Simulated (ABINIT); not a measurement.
A series of runs on SrTiO3 (Tausonite).

```xyz
5
Lattice="3.9053 0.0000 0.0000 0.0000 3.9053 0.0000 0.0000 0.0000 3.9053" Properties=species:S:1:pos:R:3 pbc="T T T"
Sr    1.9526    1.9526    1.9526
Ti    0.0000    0.0000    0.0000
O     1.9526    0.0000    0.0000
O     0.0000    1.9526    0.0000
O     0.0000    0.0000    1.9526
```

The cell and positions come from the Crystallography Open Database and are kept as given unless a step says otherwise.

One G0W0 run on LDA (4×4×4 mesh, 147 bands, screening to 130.6 eV, Godby-Needs plasmon pole) corrected all points of the mesh. The rows give the lowest empty level at some of them and its correction, each set counted from its own valence top. Program: ABINIT 10.8.3.

```csv
k point,LDA level (eV),correction (eV)
Γ,1.808,1.762
"(0.500, 0.000, 0.000)",1.983,1.807
"(0.500, 0.250, 0.250)",3.477,1.829
"(0.500, 0.500, 0.250)",4.089,1.880
```

**Question.** Fit the values against the LDA level by a straight line and predict the withheld point, (0.500, 0.250, 0.000) (LDA level = 2.97). How good is the prediction?

Least squares: the means are x = 2.839 and y = 1.819 eV; Σ(x − x̄)(y − ȳ) = 0.1521 and Σ(x − x̄)² = 3.764, so the slope is 0.04041.

correction: 1.705 +0.0404 x eV, with an r.m.s. residual of 0.017 eV. It predicts 1.825 eV; the run gave 1.800 eV, a miss of −0.025 eV, 21 % of the range of the series. The form is too simple for this series.

A rigid shift has slope zero. Here the lowest empty band is stretched by 4.0 %, and over these points the correction spans 0.12 eV.

Limits: not at the basis limit; no spin-orbit coupling; coarse k mesh.

Wall times in the study that this comes from, which may hold more runs than are used here (ABINIT, LDA, SrTiO3, 5 atoms, cutoff 38 Ha), all on 4 MPI ranks of Arm Neoverse V1, shared host:

| run | k-mesh | bands | screening cutoff | frequencies | wall time |
| --- | --- | --- | --- | --- | --- |
| SCF | 6×6×6 | – | – | – | 38 s |
| states at fixed density | 4×4×4 | 155 | – | – | 3.4 min |
| screening | 4×4×4 | 147 | 4.8 Ha | plasmon pole | 89 s |
| G0W0 self-energy | 4×4×4 | 147 | 4.8 Ha | plasmon pole | 6.3 min |

Each time is that of one step. Some steps read the files of earlier runs, which need not all be listed here.

[Paths, hosts, dates, memory and timing lines, banners, echoed tables and standing remarks are left out of the program output.]

[Logs are printed without paths, hosts, clocks, repeated set-up lines and the standing remarks that a program may print on its own settings, such as how far it seeks lower states.]

[Runs of the session that timed out or met a known fault of the program may be left out.]

[Hosts, paths, dates, database ids (printed as entryN), source tags and the programs' standing remarks are cut or masked in the printed files.]

[G0W0 gaps are taken among the corrected bands and points alone; a level outside them can change the order at an edge.]

[Where the unnamed code stands beside ABINIT at settings called matched, ABINIT's density can come from a denser mesh and the files from another edition; pairs whose starting gaps differed by over 0.03 eV were left out, so agreement reads better than it is.]
